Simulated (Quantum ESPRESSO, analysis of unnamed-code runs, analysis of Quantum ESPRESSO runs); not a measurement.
# Substitutional N in diamond: charge-transition level against experiment (Quantum ESPRESSO), part 3 of 4

Aim: the charge-transition level of substitutional N in diamond, to be set beside the measurement. Set-up: PBE, GBRV 1.5 PBE, cutoffs x 0.3, 32-site cell, PBE lattice, k: the single point 1/4 1/4 1/4 then 2x2x2 shifted, started with the impurity moved along one bond, dielectric constants 5.7 and 5.7 (handbook). The model is a cell of 32 host atoms with 1 C taken out and 1 N put in. The level is the Fermi energy at which two charge states have equal formation energy, after a correction for the images of the charge.

Quantum ESPRESSO 7.5; PBE, GBRV 1.5 PBE, cutoffs x 0.3, 32-site cell, PBE lattice, k: the single point 1/4 1/4 1/4 then 2x2x2 shifted, started with the impurity moved along one bond, dielectric constants 5.7 and 5.7 (handbook).

So far: The structure; Relaxation, charge +1; Single point, charge +1.

### Step 4. Relaxation, charge 0

Level of this step: Quantum ESPRESSO plane-wave DFT, PBE, GBRV 1.5 PBE potentials; relaxation of all atoms of a defect supercell (Quantum ESPRESSO).

Contents of pw.in:

```
&CONTROL
  calculation = 'relax'
  prefix = 'pwscf'
  outdir = './tmp'
  pseudo_dir = './pseudo'
  tprnfor = .true.
  disk_io = 'low'
  nstep = 70
  forc_conv_thr = 0.00078
  etot_conv_thr = 0.0001
/
&SYSTEM
  ibrav = 0
  nat = 32
  ntyp = 2
  ecutwfc = 14
  ecutrho = 108
  nbnd = 69
  occupations = 'smearing'
  smearing = 'fd'
  degauss = 0.00073499
  nspin = 2
  starting_magnetization(1) = 0.125
  starting_magnetization(2) = 0.1
  tot_magnetization = 1
  nosym = .true.
/
&ELECTRONS
  conv_thr = 3d-08
  electron_maxstep = 100
  mixing_beta = 0.3
/
&IONS
  ion_dynamics = 'bfgs'
/
ATOMIC_SPECIES
C     12.0110 c_pbe_v1.2.uspp.F.UPF
N     14.0070 n_pbe_v1.2.uspp.F.UPF
CELL_PARAMETERS angstrom
  -3.3720955389    3.3720955389    3.3720955389
   3.3720955389   -3.3720955389    3.3720955389
   3.3720955389    3.3720955389   -3.3720955389
ATOMIC_POSITIONS crystal
C     -0.0013886320    0.0000672117    0.4964091798
C      0.0031912138    0.2492491171    0.2506079178
[... 1 atom line left out ...]
C      0.0005584271    0.7511740052    0.7472902109
[... 2 atom lines left out ...]
C      0.2519579227    0.5041653183    0.7516599098
[... 3 atom lines left out ...]
N      0.4457369352    0.4482976657    0.4453164443
C      0.4993670051    0.7481569437    0.2522384925
C      0.7488639669   -0.0022453450    0.7459807298
C      0.7519649091    0.2521930681    0.4985843765
[... 1 atom line left out ...]
C      0.7530343847    0.7525848827   -0.0002656204
[... 6 atom lines left out ...]
C      0.2518408310    0.5039948705    0.5029770183
[... 2 atom lines left out ...]
C      0.5011159654    0.2521687265    0.5040256370
C      0.4998951104    0.5035703040    0.2513838720
[... 4 atom lines left out ...]
C      0.7490663058    0.7516891237    0.7476036457
K_POINTS crystal
1
0.25 0.25 0.25 1.0
```

On the command line:

```sh
> OMP_NUM_THREADS=1 mpirun -n 4 pw.x -in pw.in > pw.out
```

Output:

```text
[banner, memory and clock lines left out]
          URL

     bravais-lattice index     =            0
     lattice parameter (alat)  =      11.0372  a.u.
     unit-cell volume          =    1035.0378 (a.u.)^3
     number of atoms/cell      =           32
     number of atomic types    =            2
     number of electrons       =       129.00 (up:  65.00, down:  64.00)
     number of Kohn-Sham states=           69
     kinetic-energy cutoff     =      14.0000  Ry
     charge density cutoff     =     108.0000  Ry
     scf convergence threshold =      3.0E-08
     mixing beta               =       0.3000
     number of iterations used =            8  plain     mixing
     energy convergence thresh.=      1.0E-04
     force convergence thresh. =      7.8E-04
     Exchange-correlation= SLA  PW   PBE  PBE
                           (   1   4   3   4   0   0   0)
     nstep                     =           70

     celldm(1)=  11.037212  celldm(2)=   0.000000  celldm(3)=   0.000000
     celldm(4)=   0.000000  celldm(5)=   0.000000  celldm(6)=   0.000000

     crystal axes: (cart. coord. in units of alat)
               a(1) = (  -0.577350   0.577350   0.577350 )
               a(2) = (   0.577350  -0.577350   0.577350 )
               a(3) = (   0.577350   0.577350  -0.577350 )

     reciprocal axes: (cart. coord. in units 2 pi/alat)
               b(1) = ( -0.000000  0.866025  0.866025 )
               b(2) = (  0.866025 -0.000000  0.866025 )
               b(3) = (  0.866025  0.866025  0.000000 )

     PseudoPot. # 1 for C  read from file:
     c_pbe_v1.2.uspp.F.UPF
     Pseudo is Ultrasoft + core correction, Zval =  4.0
     Generated by new atomic code, or converted to UPF format
     Using radial grid of  721 points,  4 beta functions with:
                l(1) =   0
                l(2) =   0
                l(3) =   1
                l(4) =   1
     Q(r) pseudized with  8 coefficients,  rinner =    1.100   1.100   1.100

     PseudoPot. # 2 for N  read from file:
     n_pbe_v1.2.uspp.F.UPF
     Pseudo is Ultrasoft + core correction, Zval =  5.0
     Generated by new atomic code, or converted to UPF format
     Using radial grid of  729 points,  4 beta functions with:
                l(1) =   0
                l(2) =   0
                l(3) =   1
                l(4) =   1
     Q(r) pseudized with  8 coefficients,  rinner =    0.900   0.900   0.900

     atomic species   valence    mass     pseudopotential
     C                 4.00    12.01100     C ( 1.00)
     N                 5.00    14.00700     N ( 1.00)

     Starting magnetic structure
     atomic species   magnetization
     C               0.125
     N               0.100

     No symmetry found

   Cartesian axes

     site n.     atom                  positions (alat units)
         1        C      tau(   1) = (   0.2874425   0.2857614  -0.2873649  )
         2        C      tau(   2) = (   0.2867501   0.0026270   0.0010579  )
         3        C      tau(   3) = (   0.2899626  -0.2890161   0.2918298  )
         4        C      tau(   4) = (   0.8648163  -0.0019199   0.0025647  )
         5        C      tau(   5) = (  -0.0028051   0.2871345   0.0012179  )
         6        C      tau(   6) = (  -0.0013359  -0.0031501   0.2885416  )
         7        C      tau(   7) = (   0.5795831   0.2883590   0.0025769  )
         8        C      tau(   8) = (   0.5762688  -0.0030260   0.2874922  )
         9        C      tau(   9) = (  -0.2888568   0.2860009   0.2865442  )
        10        C      tau(  10) = (   0.2890255   0.5795799  -0.0025752  )
        11        N      tau(  11) = (   0.2585820   0.2556251   0.2590675  )
        12        C      tau(  12) = (   0.2892689   0.0019910   0.5746283  )
        13        C      tau(  13) = (  -0.0029610   0.8643453   0.0003683  )
        14        C      tau(  14) = (  -0.0006856   0.5764012   0.2918931  )
        15        C      tau(  15) = (  -0.0024717   0.2910444   0.5772926  )
        16        C      tau(  16) = (  -0.0004129   0.0001062   0.8694230  )
        17        C      tau(  17) = (   0.1410377   0.1438406  -0.1451052  )
[...]
25        C      tau(  25) = (   0.1458568   0.7186826  -0.1449589  )
        26        C      tau(  26) = (   0.1472696   0.4347291   0.1439098  )
        27        C      tau(  27) = (   0.1472584   0.1430147   0.4342145  )
        28        C      tau(  28) = (   0.1453655  -0.1427153   0.7245229  )
        29        C      tau(  29) = (  -0.1411451   0.7222230   0.1432208  )
        30        C      tau(  30) = (  -0.1454853   0.4360262   0.4318606  )
        31        C      tau(  31) = (  -0.1438245   0.1449223   0.7250226  )
        32        C      tau(  32) = (   0.4331435   0.4301149   0.4348324  )

     number of k points=     1  Fermi-Dirac smearing, width (Ry)=  0.0007
                       cart. coord. in units 2pi/alat
        k(    1) = (   0.4330127   0.4330127   0.4330127), wk =   1.0000000

     Dense  grid:    19477 G-vectors     FFT dimensions: (  40,  40,  40)

     Smooth grid:     7395 G-vectors     FFT dimensions: (  27,  27,  27)

     Check: negative core charge=   -0.000012
     Generating pointlists ...
     new r_m :   0.0974 (alat units)  1.0750 (a.u.) for type    1
     new r_m :   0.0974 (alat units)  1.0750 (a.u.) for type    2

     Initial potential from superposition of free atoms

     starting charge     128.9987, renormalised to     129.0000
     Starting wfcs are  128 randomized atomic wfcs

     Self-consistent Calculation

     iteration #  1     ecut=    14.00 Ry     beta= 0.30
     Davidson diagonalization with overlap
     ethr =  1.00E-02,  avg # of iterations =  3.0

     total energy              =    -370.67303560 Ry
     estimated scf accuracy    <       2.44370609 Ry

     total magnetization       =     1.00 Bohr mag/cell
     absolute magnetization    =     1.04 Bohr mag/cell

     iteration #  2     ecut=    14.00 Ry     beta= 0.30
     Davidson diagonalization with overlap
     ethr =  1.89E-03,  avg # of iterations =  5.0

     total energy              =    -370.55174468 Ry
     estimated scf accuracy    <       0.95221501 Ry

     total magnetization       =     1.00 Bohr mag/cell
     absolute magnetization    =     1.01 Bohr mag/cell

     iteration #  3     ecut=    14.00 Ry     beta= 0.30
     Davidson diagonalization with overlap
     ethr =  7.38E-04,  avg # of iterations =  4.0

     total energy              =    -370.59909641 Ry
     estimated scf accuracy    <       0.05784093 Ry

     total magnetization       =     1.00 Bohr mag/cell
[...]
new trust radius        =       0.0021641068 bohr
     new conv_thr            =       0.0000000003 Ry

ATOMIC_POSITIONS (crystal)
C               -0.0011578944       -0.0008059839        0.4993375403
C               -0.0039592911        0.2472794291        0.2464549310
C               -0.0011576470        0.5001635258       -0.0016447905
C                0.0003555422        0.7506175776        0.7498081879
C                0.2469139023       -0.0036223272        0.2464459152
C                0.2469459597        0.2473000919       -0.0044511338
C                0.2490220602        0.4979967552        0.7469607335
C                0.2490085311        0.7477928425        0.4971640275
C                0.4998247883       -0.0007844924       -0.0016434414
C                0.4976776397        0.2493794495        0.7469694908
N                0.4837660951        0.4841155116        0.4832867441
C                0.4976551037        0.7478048048        0.2485300672
C                0.7502979278        0.0007095660        0.7498099610
C                0.7474101325        0.2493379353        0.4971464014
C                0.7474639811        0.4980108393        0.2485420638
C                0.7502598610        0.7506418346       -0.0001336122
[...]
NEW-OLD atomic charge density approx. for the potential

     Check: negative core charge=   -0.000012
     Generating pointlists ...

     Self-consistent Calculation

     iteration #  1     ecut=    14.00 Ry     beta= 0.30
     Davidson diagonalization with overlap
     ethr =  1.00E-06,  avg # of iterations =  2.0

     Threshold (ethr) on eigenvalues was too large:
     Diagonalizing with lowered threshold

     Davidson diagonalization with overlap
     ethr =  3.32E-09,  avg # of iterations =  4.0

     total energy              =    -370.70634316 Ry
     estimated scf accuracy    <       0.00000523 Ry

     total magnetization       =     1.00 Bohr mag/cell
     absolute magnetization    =     1.07 Bohr mag/cell

     iteration #  2     ecut=    14.00 Ry     beta= 0.30
     Davidson diagonalization with overlap
     ethr =  4.06E-09,  avg # of iterations =  2.5

     total energy              =    -370.70634363 Ry
     estimated scf accuracy    <       0.00000137 Ry

     total magnetization       =     1.00 Bohr mag/cell
     absolute magnetization    =     1.07 Bohr mag/cell

     iteration #  3     ecut=    14.00 Ry     beta= 0.30
     Davidson diagonalization with overlap
     ethr =  1.06E-09,  avg # of iterations =  2.0

     total energy              =    -370.70634380 Ry
     estimated scf accuracy    <       0.00000038 Ry

     total magnetization       =     1.00 Bohr mag/cell
     absolute magnetization    =     1.07 Bohr mag/cell

     iteration #  4     ecut=    14.00 Ry     beta= 0.30
     Davidson diagonalization with overlap
     ethr =  2.92E-10,  avg # of iterations =  2.5

     total energy              =    -370.70634385 Ry
     estimated scf accuracy    <       0.00000003 Ry

     total magnetization       =     1.00 Bohr mag/cell
     absolute magnetization    =     1.07 Bohr mag/cell

     iteration #  5     ecut=    14.00 Ry     beta= 0.30
     Davidson diagonalization with overlap
     ethr =  2.39E-11,  avg # of iterations =  3.0

     total energy              =    -370.70634386 Ry
     estimated scf accuracy    <          4.0E-09 Ry

     total magnetization       =     1.00 Bohr mag/cell
     absolute magnetization    =     1.07 Bohr mag/cell

     iteration #  6     ecut=    14.00 Ry     beta= 0.30
     Davidson diagonalization with overlap
     ethr =  3.07E-12,  avg # of iterations =  3.5

     total energy              =    -370.70634387 Ry
     estimated scf accuracy    <          7.5E-10 Ry

     total magnetization       =     1.00 Bohr mag/cell
     absolute magnetization    =     1.07 Bohr mag/cell

     iteration #  7     ecut=    14.00 Ry     beta= 0.30
     Davidson diagonalization with overlap
     ethr =  5.83E-13,  avg # of iterations =  3.0

     Magnetic moment per site  (integrated on atomic sphere of radius R)
[...]
atom  25 (R=0.097)  charge=  1.5869  magn=  0.0042
     atom  26 (R=0.097)  charge=  1.5702  magn=  0.0051
     atom  27 (R=0.097)  charge=  1.5696  magn=  0.0051
     atom  28 (R=0.097)  charge=  1.5870  magn=  0.0042
     atom  29 (R=0.097)  charge=  1.5870  magn=  0.0042
     atom  30 (R=0.097)  charge=  1.6000  magn=  0.0042
     atom  31 (R=0.097)  charge=  1.5870  magn=  0.0042
     atom  32 (R=0.097)  charge=  1.6123  magn=  0.1718

     End of self-consistent calculation

 ------ SPIN UP ------------

          k = 0.4330 0.4330 0.4330 (   928 PWs)   bands (ev):

[...]
20.6301  22.2973  23.1773  23.1784  23.3327

 ------ SPIN DOWN ----------

          k = 0.4330 0.4330 0.4330 (   928 PWs)   bands (ev):

    -6.7123  -5.4049  -5.4048  -5.3140  -2.5553  -0.7492  -0.7491  -0.4750
    -0.4748  -0.4589  -0.4387  -0.4384  -0.4075  -0.3398  -0.3395  -0.1052
     3.7182   4.4518   4.4520   4.6783   4.6784   4.6885   4.7290   4.7641
     4.7643   4.8394   4.8398   5.1184   8.6695   8.6712   8.6716   9.1708
     9.1711   9.2732   9.2841   9.3023   9.3023   9.3591   9.4349   9.4350
     9.4906   9.5416   9.5423   9.7696  10.8954  10.8957  11.1686  11.1688
    11.1733  11.2758  11.2761  11.3180  11.4022  11.4572  11.4578  11.5872
    14.5525  14.5534  14.8551  14.8553  14.9607  14.9618  14.9721  15.2181
    21.3413  22.4592  23.2422  23.2433  23.3718

     the spin up/dw Fermi energies are    21.5696   15.8628 ev

!    total energy              =    -370.70634387 Ry
     estimated scf accuracy    <          1.7E-10 Ry
     smearing contrib. (-TS)   =       0.00000000 Ry
     internal energy E=F+TS    =    -370.70634387 Ry

     The total energy is F=E-TS. E is the sum of the following terms:
     one-electron contribution =     164.55591494 Ry
     hartree contribution      =      28.35306110 Ry
     xc contribution           =    -123.85290525 Ry
     ewald contribution        =    -439.76241466 Ry

     total magnetization       =     1.00 Bohr mag/cell
     absolute magnetization    =     1.07 Bohr mag/cell

     convergence has been achieved in   7 iterations

     Forces acting on atoms (cartesian axes, Ry/au):

[...]
atom   25 type  1   force =     0.00013708    0.00010409   -0.00003705
     atom   26 type  1   force =    -0.00016029    0.00037181   -0.00012480
     atom   27 type  1   force =    -0.00009174   -0.00022604    0.00022707
     atom   28 type  1   force =    -0.00002589    0.00003440    0.00011605
     atom   29 type  1   force =     0.00022945    0.00011365    0.00001295
     atom   30 type  1   force =     0.00040611   -0.00020126   -0.00016058
     atom   31 type  1   force =     0.00005816    0.00000210    0.00011956
     atom   32 type  1   force =     0.00024724   -0.00026967   -0.00063599

     Total force =     0.001820     Total SCF correction =     0.000011
     Energy error            =      1.0E-05 Ry
     Gradient error          =      6.4E-04 Ry/Bohr

     bfgs converged in   8 scf cycles and   7 bfgs steps
     (criteria: energy <  1.0E-04 Ry, force <  7.8E-04 Ry/Bohr)

     End of BFGS Geometry Optimization

     Final energy             =    -370.7063438688 Ry

     File ./tmp/pwscf.bfgs deleted, as requested
Begin final coordinates

ATOMIC_POSITIONS (crystal)
[...]
C                0.4988243590       -0.0017646316        0.7471395787
C                0.4936808122        0.2413289179        0.4932031143
C                0.4937206783        0.4940575499        0.2405041904
C                0.4988012692        0.7479968290       -0.0026001483
C                0.7476346887       -0.0017763504        0.4983138498
C                0.7472410553        0.2475680513        0.2467331578
C                0.7476433208        0.4991702696       -0.0025935673
C                0.7820035848        0.7823157003        0.7814609800
End final coordinates
```

The run converged, but on settings that a careful run would not use, so its numbers are not the defect's.

(Continued in part 4 of 4.)

[Logs are printed without paths, hosts, clocks, repeated set-up lines and the standing remarks that a program may print on its own settings, such as how far it seeks lower states.]

[Hosts, paths, dates, database ids (printed as entryN), source tags and the programs' standing remarks are cut or masked in the printed files.]

[For some hosts the program warned that the k-mesh of the response run may be too coarse for force constants and the static dielectric constant; such warnings are not shown here.]
